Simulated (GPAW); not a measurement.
# NaCl: optical spectrum from first principles

Wanted: where NaCl starts to absorb, how strongly, and its refractive index.

Method: DFT, RPBE, plane-wave PAW (GPAW data sets), scalar-relativistic, RPA, optical limit, in GPAW 26.7.0.

### Step 1. The starting structure

Symmetry: Pm-3m, No. 221, cubic system. Conventional cell: a = 2.860 Å, b = 2.860 Å, c = 2.860 Å, α = 90.00°, β = 90.00°, γ = 90.00°. Nearest to Cl lie 8 Na at 2.48 Å. Na has 8 Cl at 2.48 Å nearest. Farther neighbours and most contacts between anions are not listed.

Coordinates:

```
Cl Na
1.0
     2.86000    0.00000    0.00000
     0.00000    2.86000    0.00000
     0.00000    0.00000    2.86000
Cl Na
1 1
Cartesian
  1.4300 1.4300 1.4300
  0.0000 0.0000 0.0000
```

### Step 2. Ground state

The self-consistent density comes first; it also tells whether there is a gap, which decides the occupations and the need for a Drude term.

This step: DFT, RPBE, plane-wave PAW (GPAW data sets), scalar-relativistic, ground state (GPAW 26.7.0).

Input file gs.py:

```python
from ase import Atoms
from ase.dft.bandgap import bandgap
from gpaw import GPAW, PW, FermiDirac

atoms = Atoms(['Cl', 'Na'],
              cell=[[2.86000000, 0.00000000, 0.00000000],
                    [0.00000000, 2.86000000, 0.00000000],
                    [0.00000000, 0.00000000, 2.86000000]],
              scaled_positions=[[0.50000000, 0.50000000, 0.50000000],
                                [0.00000000, 0.00000000, 0.00000000]],
              pbc=[True, True, True])
atoms.calc = GPAW(mode=PW(400), xc='RPBE', kpts={'size': (8, 8, 8), 'gamma': True},
                  occupations=FermiDirac(0.05), maxiter=150, txt='gs.txt')
print('energy (eV)', atoms.get_potential_energy())
print('Fermi level (eV)', atoms.calc.get_fermi_level())
print('valence electrons', atoms.calc.get_number_of_electrons())
print('gap (eV)', bandgap(atoms.calc, output=None)[0])
print('direct gap (eV)', bandgap(atoms.calc, direct=True, output=None)[0])
atoms.calc.write('gs.gpw')
```

Started as:

```sh
$ OMP_NUM_THREADS=1 python gs.py
```

Numbers of over 12 decimals in the logs are rounded to 6 here.

The program printed:

```text
__  _  _
 | _ |_)|_||  |
 |__||  | ||/\| - 26.7.0

Versions:
  Python: 3.12.14
  ASE:    3.29.0
  Numpy:  2.5.5
  Scipy:  1.18.1
  Libxc:  7.0.0

Input parameters:
  mode=PW(ecut=400.0),
  kpts=MonkhorstPack(size=(8, 8, 8), gamma=True),
  maxiter=150,
  occupations=Occupations(name='fermi-dirac', width=0.05, fixmagmom=False),
  xc=XC(name='RPBE')

Diagonalizing LCAO Hamiltonian
Converting LCAO to pw mode
   .------.
  /|      |
 * |      |
 | |  Cl  |
 | .------.
 |/      /
 Na-----*

Atoms  # Å, Bohr magnetons
|   | symbol |        x |        y |        z |    initial magnetic moments |
| 0 |     Cl | 1.430000 | 1.430000 | 1.430000 | ( 0.0000,  0.0000,  0.0000) |
| 1 |     Na | 0.000000 | 0.000000 | 0.000000 | ( 0.0000,  0.0000,  0.0000) |

Unit cell  # Å
| periodic |        x |        y |        z |  lengths |    angles |
|      yes | 2.860000 | 0.000000 | 0.000000 | 2.860000 | 90.000000 |
|      yes | 0.000000 | 2.860000 | 0.000000 | 2.860000 | 90.000000 |
|      yes | 0.000000 | 0.000000 | 2.860000 | 2.860000 | 90.000000 |

Number of symmetries: 48
Symmetry operations  # r_c * U_cc + t_c -> r_c
|    | kind |            matrix            |
|  0 |  E   |  1, 0, 0,  0, 1, 0,  0, 0, 1 |
|  1 |  σ   |  1, 0, 0,  0, 1, 0,  0, 0,-1 |
|  2 |  σ   |  1, 0, 0,  0, 0, 1,  0, 1, 0 |
|  3 |  C4  |  1, 0, 0,  0, 0, 1,  0,-1, 0 |
|  4 |  C4  |  1, 0, 0,  0, 0,-1,  0, 1, 0 |
|  5 |  σ   |  1, 0, 0,  0, 0,-1,  0,-1, 0 |
|  6 |  σ   |  1, 0, 0,  0,-1, 0,  0, 0, 1 |
|  7 |  C2  |  1, 0, 0,  0,-1, 0,  0, 0,-1 |
|  8 |  σ   |  0, 1, 0,  1, 0, 0,  0, 0, 1 |
|  9 |  C2  |  0, 1, 0,  1, 0, 0,  0, 0,-1 |
| 10 |  C3  |  0, 1, 0,  0, 0, 1,  1, 0, 0 |
| 11 |  S6  |  0, 1, 0,  0, 0, 1, -1, 0, 0 |
| 12 |  S6  |  0, 1, 0,  0, 0,-1,  1, 0, 0 |
| 13 |  C3  |  0, 1, 0,  0, 0,-1, -1, 0, 0 |
| 14 |  C4  |  0, 1, 0, -1, 0, 0,  0, 0, 1 |
| 15 |  S4  |  0, 1, 0, -1, 0, 0,  0, 0,-1 |
| 16 |  C3  |  0, 0, 1,  1, 0, 0,  0, 1, 0 |
| 17 |  S6  |  0, 0, 1,  1, 0, 0,  0,-1, 0 |
| 18 |  σ   |  0, 0, 1,  0, 1, 0,  1, 0, 0 |
| 19 |  C4  |  0, 0, 1,  0, 1, 0, -1, 0, 0 |
| 20 |  C2  |  0, 0, 1,  0,-1, 0,  1, 0, 0 |
| 21 |  S4  |  0, 0, 1,  0,-1, 0, -1, 0, 0 |
| 22 |  S6  |  0, 0, 1, -1, 0, 0,  0, 1, 0 |
| 23 |  C3  |  0, 0, 1, -1, 0, 0,  0,-1, 0 |
| 24 |  S6  |  0, 0,-1,  1, 0, 0,  0, 1, 0 |
| 25 |  C3  |  0, 0,-1,  1, 0, 0,  0,-1, 0 |
| 26 |  C4  |  0, 0,-1,  0, 1, 0,  1, 0, 0 |
| 27 |  σ   |  0, 0,-1,  0, 1, 0, -1, 0, 0 |
| 28 |  S4  |  0, 0,-1,  0,-1, 0,  1, 0, 0 |
| 29 |  C2  |  0, 0,-1,  0,-1, 0, -1, 0, 0 |
| 30 |  C3  |  0, 0,-1, -1, 0, 0,  0, 1, 0 |
| 31 |  S6  |  0, 0,-1, -1, 0, 0,  0,-1, 0 |
| 32 |  C4  |  0,-1, 0,  1, 0, 0,  0, 0, 1 |
| 33 |  S4  |  0,-1, 0,  1, 0, 0,  0, 0,-1 |
| 34 |  S6  |  0,-1, 0,  0, 0, 1,  1, 0, 0 |
| 35 |  C3  |  0,-1, 0,  0, 0, 1, -1, 0, 0 |
| 36 |  C3  |  0,-1, 0,  0, 0,-1,  1, 0, 0 |
| 37 |  S6  |  0,-1, 0,  0, 0,-1, -1, 0, 0 |
| 38 |  σ   |  0,-1, 0, -1, 0, 0,  0, 0, 1 |
| 39 |  C2  |  0,-1, 0, -1, 0, 0,  0, 0,-1 |
| 40 |  σ   | -1, 0, 0,  0, 1, 0,  0, 0, 1 |
| 41 |  C2  | -1, 0, 0,  0, 1, 0,  0, 0,-1 |
| 42 |  C2  | -1, 0, 0,  0, 0, 1,  0, 1, 0 |
| 43 |  S4  | -1, 0, 0,  0, 0, 1,  0,-1, 0 |
| 44 |  S4  | -1, 0, 0,  0, 0,-1,  0, 1, 0 |
| 45 |  C2  | -1, 0, 0,  0, 0,-1,  0,-1, 0 |
| 46 |  C2  | -1, 0, 0,  0,-1, 0,  0, 0, 1 |
| 47 |  i   | -1, 0, 0,  0,-1, 0,  0, 0,-1 |

BZ-sampling:
  Number of BZ points: 512
  Number of IBZ points: 35

  Monkhorst-Pack size: [8, 8, 8]
  Monkhorst-Pack shift: [0.0625, 0.0625, 0.0625]

K-points  # in reciprocal-cell coordinates
|     |                                coordinates |     weight |
|   0 | (  0.00000000,   0.00000000,   0.00000000) | 0.00195312 |
|   1 | (  0.12500000,   0.00000000,   0.00000000) | 0.01171875 |
|   2 | (  0.12500000,   0.12500000,   0.00000000) | 0.02343750 |
|   3 | (  0.12500000,   0.12500000,   0.12500000) | 0.01562500 |
|   4 | (  0.25000000,   0.00000000,   0.00000000) | 0.01171875 |
|   5 | (  0.25000000,   0.12500000,   0.00000000) | 0.04687500 |
|   6 | (  0.25000000,   0.12500000,   0.12500000) | 0.04687500 |
|   7 | (  0.25000000,   0.25000000,   0.00000000) | 0.02343750 |
|   8 | (  0.25000000,   0.25000000,   0.12500000) | 0.04687500 |
|   9 | (  0.25000000,   0.25000000,   0.25000000) | 0.01562500 |
| ... |                                            |            |
|  34 | (  0.50000000,   0.50000000,   0.50000000) | 0.00195312 |

Plane wave coefficients: 441
Cutoff: 400.0 eV

Spin-components: 1 (collinear spins)
Bands:           11
Projectors:      10
Spin-degeneracy: 2
Datatype:        complex128

Parallelization:
  kpt:    1
  domain: 1
  band:   1

Density:
  Valence electrons: 14.0
  Components: 1
  Grid points: [14 14 14]
  Charge: 0.0  # |e|

Potential:
  Grid points: [14 14 14]

species:
  Cl:
    name:    Chlorine
    id:
    Z:       17.0
    valence: 7
    core:    10
    charge:  0.0  # [|e|]
    compensation charges:
      type: gauss
      rc: 0.25  # [Å]
      lmax: 2
    cutoffs:
      filter: 1.40  # [Å]
      core: 1.49  # [Å]
    projectors
    | kind |    occ | energy [eV] | rcut [Å] |
    |   3s |  2.000 |     -20.687 |    0.794 |
    |   3p |  5.000 |      -8.572 |    0.794 |
    |    s |        |       6.524 |    0.794 |
    |    p |        |      18.639 |    0.794 |
    |    d |        |       0.000 |    0.794 |

    Using partial waves for Cl as LCAO basis

  Na:
    name:    Sodium
    id:
    Z:       11.0
    valence: 7
    core:    4
    charge:  0.0  # [|e|]
    compensation charges:
      type: gauss
      rc: 0.37  # [Å]
      lmax: 2
    cutoffs:
      filter: 2.17  # [Å]
      core: 2.59  # [Å]
    projectors
    | kind |    occ | energy [eV] | rcut [Å] |
    |   3s |  1.000 |      -2.721 |    1.201 |
    |   2p |  6.000 |     -28.640 |    1.217 |
    |   3p |  0.000 |      -0.777 |    1.217 |
    |    s |        |      24.491 |    1.201 |
    |    d |        |       0.000 |    1.238 |

    Using partial waves for Na as LCAO basis

Reference energy: -16980.336880  # eV

eigensolver:
  PPCG
  Converge bands: occupied
  niter=2

density mixing:
  MSR1-Mixer
  Pratt-step length: 0.05
  Maximum mixing coefficient: 0.75
  Old densities: 10
  SVD Regularization: 0.005
  Good broyden scale: 1.0
  Trust region scale: 1.0
  Backstep threshold: 4.0
  History deletion threshold: 6.0
  Fourier metric: weight=20.0, sigma=0.015

occupation numbers:
  Fermi-Dirac:
    width: 0.0500  # eV

poisson solver:
  ecut: 3200.0  # eV

xc functional:
  name: RPBE with 2 nearest neighbor stencil

convergence criteria:
- Maximum [total energy] change in last 3 cyles: 0.0005 eV / valence electron
- Maximum integral of absolute [dens]ity change: 0.0001 electrons / valence electron
- Maximum integral of absolute [eigenst]ate change: 4e-08 eV^2 / valence electron
maximum number of iterations: 150

SCF iterations
|iter     |      energy | eigst |  dens |
|iter:   1||   -3.700313 | -0.34 |       |
|iter:   2||   -3.665538 | -2.03 | -1.34 |
|iter:   3||   -3.437073 | -1.86 | -1.37 |
|iter:   4||   -3.436438 | -3.59 | -1.85 |
|iter:   5||   -3.437461c| -4.03 | -2.19 |
|iter:   6||   -3.437479c| -5.83 | -3.36 |
|iter:   7||   -3.437485c| -6.71 | -3.78 |
|iter:   8||   -3.437485c| -7.80c| -4.45c|

Converged in 8 steps
SCF loop duration: 2.938 s (0.367 s/step)
Energy contributions relative to reference atoms: (reference = -16980.336880)

Energy contributions:
  Kinetic:          41.088276
  Coulomb:         -32.250045
  Zero:             -0.083996
  External:          0.000000
  Xc:              -12.191720
  Entropy:          -0.000000
  Spinorbit:         0.000000
  ----------------------------
  Free energy:      -3.437485
  Extrapolated:     -3.437485

dipole moment: (-2.638127, -2.638127, -2.638127)  # |e|*Ang

Fermi level: 10.478
Eigenvalues  # (at kpt = [0.000, 0.000, 0.000])
| band index |      eig [eV] | occ [0-2] |
|          0 |       -15.280 |     2.000 |
|          1 |       -15.280 |     2.000 |
|          2 |       -15.280 |     2.000 |
|          3 |        -9.652 |     2.000 |
|          4 |         6.053 |     2.000 |
|          5 |         6.053 |     2.000 |
|          6 |         6.053 |     2.000 |
|          7 |        15.050 |     0.000 |
|          8 |        30.566 |     0.000 |
|          9 |        30.566 |     0.000 |
|         10 |        30.566 |     0.000 |

Gap: 4.617 eV
Transition (v -> c):
  (s=0, k=30, n=6, [0.50, 0.50, 0.00]) -> (s=0, k=30, n=7, [0.50, 0.50, 0.00])
No difference between direct/indirect transitions

--- standard output ---
energy (eV) -3.437485
Fermi level (eV) 10.478428
valence electrons 14.0
gap (eV) 4.616885
direct gap (eV) 4.616885
```

Run time: 4.6 s. Hardware: 1 thread of Arm Neoverse V1, shared host; peak memory 0.12 GiB.

Read-outs, printed or worked out from the files:

| Quantity | Value |
| --- | --- |
| energy | -3.437 eV |
| Fermi energy | 10.48 eV |
| gap on the k-mesh | 4.617 eV |
| direct gap on the mesh | 4.617 eV |
| electrons | 14 |

There is a gap, 4.62 eV on this mesh (points off the mesh can give less), so no carriers' term is needed.

### Step 3. Bands for the response

The response needs many more empty bands than the density does.

This step: DFT, RPBE, plane-wave PAW (GPAW data sets), scalar-relativistic, bands at fixed density (GPAW 26.7.0).

Input file nscf.py:

```python
from ase.dft.bandgap import bandgap
from gpaw import GPAW, FermiDirac

calc = GPAW('gs.gpw').fixed_density(kpts={'size': (12, 12, 12), 'gamma': True}, nbands=23, convergence={'bands': 17},
                                    occupations=FermiDirac(0.001), txt='nscf.txt')
print('gap (eV)', bandgap(calc, output=None)[0])
print('direct gap (eV)', bandgap(calc, direct=True, output=None)[0])
calc.write('full.gpw', mode='all')
```

Started as:

```sh
$ OMP_NUM_THREADS=1 python nscf.py
```

The program printed:

```text
Diagonalizing LCAO Hamiltonian
Converting LCAO to pw mode
convergence criteria:
- Maximum integral of absolute [eigenst]ate change: 4e-08 eV^2 / valence electron
maximum number of iterations: 150

SCF iterations
|iter     |      energy | eigst |  dens |
|iter:   1||             | +2.75 |       |
|iter:   2||             | +0.73 |       |
|iter:   3||             | -1.61 |       |
|iter:   4||             | -3.45 |       |
|iter:   5||             | -5.26 |       |
|iter:   6||             | -6.83 |       |
|iter:   7||             | -8.13c|       |
SCF steps: 7
  __  _  _
 | _ |_)|_||  |
 |__||  | ||/\| - 26.7.0

Versions:
  Python: 3.12.14
  ASE:    3.29.0
  Numpy:  2.5.5
  Scipy:  1.18.1
  Libxc:  7.0.0

Input parameters:
  mode=PW(ecut=400.0),
  convergence={'bands': 17},
  gpts=array([14, 14, 14]),
  kpts=MonkhorstPack(size=(12, 12, 12), gamma=True),
  maxiter=150,
  nbands=23,
  occupations=Occupations(name='fermi-dirac', width=0.001, fixmagmom=False),
  parallel={},
  xc=XC(name='RPBE')

--- standard output ---
gap (eV) 4.616885
direct gap (eV) 4.616885
```

Elapsed: 12 s, on 1 thread; peak memory 0.14 GiB.

### Step 4. Dielectric function, RPA

Transitions between filled and empty bands, summed over the zone, give the optical response, so mesh, band count and broadening shape it.

The induced potential is part of this response.

This step: DFT, RPBE, plane-wave PAW (GPAW data sets), scalar-relativistic, RPA, optical limit (GPAW 26.7.0).

Input file df.py:

```python
from gpaw.response.df import DielectricFunction

df = DielectricFunction('full.gpw', frequencies={'type': 'nonlinear', 'domega0': 0.03, 'omega2': 8},
                        ecut=80,
                        eta=0.1,
                        nbands=17,
                        txt='df.txt')
for direction in ['x']:
    df.get_dielectric_function(xc='RPA', direction=direction, filename=f'df_{direction}.csv')
```

Started as:

```sh
$ OMP_NUM_THREADS=1 python df.py
```

The program printed:

```text
Using integrator: PointIntegrator
NonLinearFrequencyDescriptor(from 0.000 to 52.646 eV, 472 points)
Nonperiodic BCs:  [False False False]
Using integrator: PointIntegrator
NonLinearFrequencyDescriptor(from 0.000 to 52.646 eV, 472 points)
Nonperiodic BCs:  [False False False]

Calculating chi0 body with:
    Ground state adapter containing:
    Number of spins: 1
    Number of kpoints: 1728
    Number of irreducible kpoints: 84
    Number of completely occupied states: 7
    Number of partially occupied states: 7

    Linear response parametrization:
    q_c: [0.0, 0.0, 0.0]
    Number of frequency points: 472
    Planewave cutoff: 80.0
    Number of bands: 17
    Number of planewaves: 33
    Broadening (eta): 0.1

Integrating chi0 body.

Symmetries of q_c:
    Direct symmetries (Uq -> q): 48
    Indirect symmetries (TUq -> q): 0
In total 48 allowed symmetries.

84 groups of equivalent kpoints. 95.138889% reduction.

Integral kind: spectral function

Calculating chi0 optical extensions with:
    Ground state adapter containing:
    Number of spins: 1
    Number of kpoints: 1728
    Number of irreducible kpoints: 84
    Number of completely occupied states: 7
    Number of partially occupied states: 7

    Linear response parametrization:
    Number of frequency points: 472
    Planewave cutoff: 80.0
    Number of bands: 17
    Number of planewaves: 33
    Broadening (eta): 0.1
Integrating chi0 head and wings.

Symmetries of q_c:
    Direct symmetries (Uq -> q): 48
    Indirect symmetries (TUq -> q): 0
In total 48 allowed symmetries.

84 groups of equivalent kpoints. 95.138889% reduction.

Integral kind: spectral function wings
```

Elapsed: 3.9 s, on 1 thread; peak memory 0.21 GiB.

This step gave:

```
electronic dielectric constant ε∞, mean over x, y and z (by symmetry where fewer were run) : 3.016
main peak of Im epsilon, first axis                                                        : 10.26 eV
```

The Im ε, E ∥ x has structure finer than the step of the table below, so its rows give means over 0.5 eV, whole bins alone (the curve runs from 0 to 25.0 eV). Peaks (eV: height): 10.24: 6.90, 11.18: 6.77, 12.67: 5.58, 13.86: 5.89, 15.54: 2.70, 19.69: 6.21.

Values under the direct gap are tails of Lorentzian lines. The Im ε, E ∥ x by photon energy; means over each step:

```csv
photon energy (eV),"Im ε, E ∥ x"
0.5,0.00139
1.0,0.00282
1.5,0.00432
2.0,0.00594
2.5,0.00773
3.0,0.00977
3.5,0.0121
4.0,0.0150
4.5,0.0185
5.0,0.0230
5.5,0.0294
6.0,0.0378
6.5,0.0516
7.0,0.0753
7.5,0.134
8.0,0.615
8.5,1.46
9.0,2.12
9.5,3.19
10.0,5.55
10.5,6.19
11.0,6.25
11.5,5.36
12.0,3.34
12.5,4.33
13.0,2.63
13.5,2.82
14.0,4.29
14.5,2.93
15.0,1.39
15.5,2.18
16.0,1.18
16.5,1.15
17.0,1.26
17.5,1.10
18.0,1.34
18.5,1.31
19.0,1.35
19.5,3.61
20.0,3.13
20.5,1.57
21.0,1.62
21.5,1.31
22.0,0.663
22.5,0.568
23.0,0.361
23.5,0.295
24.0,0.350
24.5,0.464
```

Re ε, E ∥ x against photon energy:

photon energy (eV), Re ε, E ∥ x and a bar from the least value:
```
      0.0       3.02 ##################
      0.5       3.02 ##################
      1.0       3.03 ##################
      1.5       3.05 ##################
      2.0       3.07 ##################
      2.5       3.11 ##################
      3.0       3.15 ##################
      3.5       3.21 ##################
      4.0       3.27 ###################
      4.5       3.36 ###################
      5.0       3.46 ###################
      5.5       3.59 ####################
      6.0       3.75 ####################
      6.5       3.97 #####################
      7.0       4.26 ######################
      7.5       4.72 ########################
      8.0       5.53 ###########################
      8.5       5.68 ############################
      9.0       5.83 ############################
      9.5       6.08 #############################
     10.0       6.36 ##############################
     10.5       3.23 ###################
     11.0       2.80 #################
     11.5      -0.02 #######
     12.0       0.33 ########
     12.5       1.87 ##############
     13.0      -0.72 ####
     13.5       1.55 ############
     14.0      -1.18 ##
     14.5      -1.18 ##
     15.0      -0.41 #####
     15.5       0.04 #######
     16.0      -0.41 #####
     16.5       0.42 ########
     17.0       0.38 ########
     17.5       0.63 #########
     18.0       0.81 ##########
     18.5       0.84 ##########
     19.0       1.53 ############
     19.5       3.21 ##################
     20.0      -1.85 
     20.5      -0.87 ####
     21.0      -0.59 #####
     21.5      -1.13 ###
     22.0      -0.65 ####
     22.5      -0.48 #####
     23.0      -0.30 ######
     23.5       0.00 #######
     24.0       0.13 #######
     24.5       0.23 ########
```

The loss function −Im 1/ε at q → 0, E ∥ x has structure finer than the step of the table below, so its rows give means over 1 eV, whole bins alone (the curve runs from 0 to 25.0 eV). Peaks (eV: height): 15.1: 0.817, 16.1: 1.07, 23.4: 3.57.

Values under the direct gap are tails of Lorentzian lines. The loss function −Im 1/ε at q → 0, E ∥ x by energy loss; means over each step:

```csv
energy loss (eV),"loss function −Im 1/ε at q → 0, E ∥ x"
1,3.1e-4
2,6.3e-4
3,9.9e-4
4,0.00140
5,0.00193
6,0.00270
7,0.00419
8,0.0212
9,0.0534
10,0.0855
11,0.144
12,0.258
13,0.322
14,0.244
15,0.504
16,0.722
17,0.725
18,0.547
19,0.344
20,0.287
21,0.540
22,0.744
23,1.99
24,2.42
```

Table of refractive index n and extinction k by photon energy:

```csv
photon energy (eV),n,k
0,1.74,0
1,1.74,8.1e-4
2,1.75,0.00169
3,1.77,0.00275
4,1.81,0.00413
5,1.86,0.00617
6,1.94,0.00973
7,2.06,0.0180
8,2.36,0.131
9,2.44,0.379
10,2.72,1.03
11,2.20,1.43
12,1.36,1.23
13,0.883,1.22
14,1.30,1.70
15,0.667,0.921
16,0.610,0.884
17,0.917,0.681
18,1.09,0.604
19,1.33,0.492
20,0.869,1.61
21,0.798,1.11
22,0.358,0.879
23,0.283,0.617
24,0.491,0.339
```

The Im ε, E ∥ x has structure finer than the step of the table below, so its rows give means over 1 eV, whole bins alone (the curve runs from 0 to 25.0 eV). Peaks (eV: height): without local fields 11.1: 11.7, 13.6: 6.07, 17.8: 2.78; with local fields 10.2: 6.90, 11.2: 6.77, 12.7: 5.58, 13.9: 5.89, 15.5: 2.70, 19.7: 6.21.

Values under the direct gap are tails of Lorentzian lines. Im ε, E ∥ x against photon energy; means over each step:

```csv
photon energy (eV),without local fields,with local fields
1,0.00423,0.00283
2,0.00895,0.00596
3,0.0148,0.00981
4,0.0228,0.0151
5,0.0355,0.0233
6,0.0590,0.0385
7,0.121,0.0784
8,1.04,0.689
9,3.37,2.21
10,8.41,5.23
11,10.8,6.09
12,6.88,3.73
13,4.47,3.18
14,3.57,3.80
15,2.01,1.85
16,1.30,1.42
17,1.68,1.21
18,1.98,1.29
19,0.686,1.56
20,0.271,3.22
21,0.370,1.56
22,0.193,0.751
23,0.113,0.381
24,0.179,0.361
```

Optical constants at common wavelengths, from n + ik = √ε:

```csv
wavelength (nm),n,k,R (%),1/α
1550,1.74,0.001,7.3,192 µm
1064,1.74,0.001,7.3,89 µm
800,1.75,0.001,7.4,50 µm
450,1.77,0.002,7.7,15 µm
405,1.78,0.003,7.8,11 µm
308,1.81,0.004,8.3,5.9 µm
193,1.98,0.012,10.8,1.3 µm
```

Below the direct gap, k and the depth come from the tails of the Lorentzian lines, not from transitions.

### Step 5. Results

- electronic dielectric constant ε∞, mean over x, y and z (by symmetry where fewer were run) (RPA): 3.02
- main peak of Im epsilon, first axis: 10.3 eV

In words: At this level (RPBE, RPA) NaCl has ε∞ = 3.02 and n = 1.74 at 1550 nm, and Im ε peaks at 10.3 eV. On the mesh the gap is 4.62 eV and the least direct gap 4.62 eV. Local fields change the static value along x from 3.64 to 3.02 (-17 %). Distinct maxima of Im ε, read by a parabola through the highest points, lie at 10.26 eV (6.9), 11.15 eV (6.8), 13.87 eV (5.9) and 19.69 eV (6.2). Excitons and phonon-assisted transitions are missing; RPBE gaps are as a rule too small, which pulls the onset down and ε∞ up. The sum runs over mesh points, so small or evenly spaced maxima can still be ripples of the mesh.

[Machine, clock and banner lines and Python warnings are left out of the logs.]

[Logs are printed without paths, hosts, clocks, repeated set-up lines and the standing remarks that a program may print on its own settings, such as how far it seeks lower states.]

[Hosts, paths, dates, database ids (printed as entryN), source tags and the programs' standing remarks are cut or masked in the printed files.]
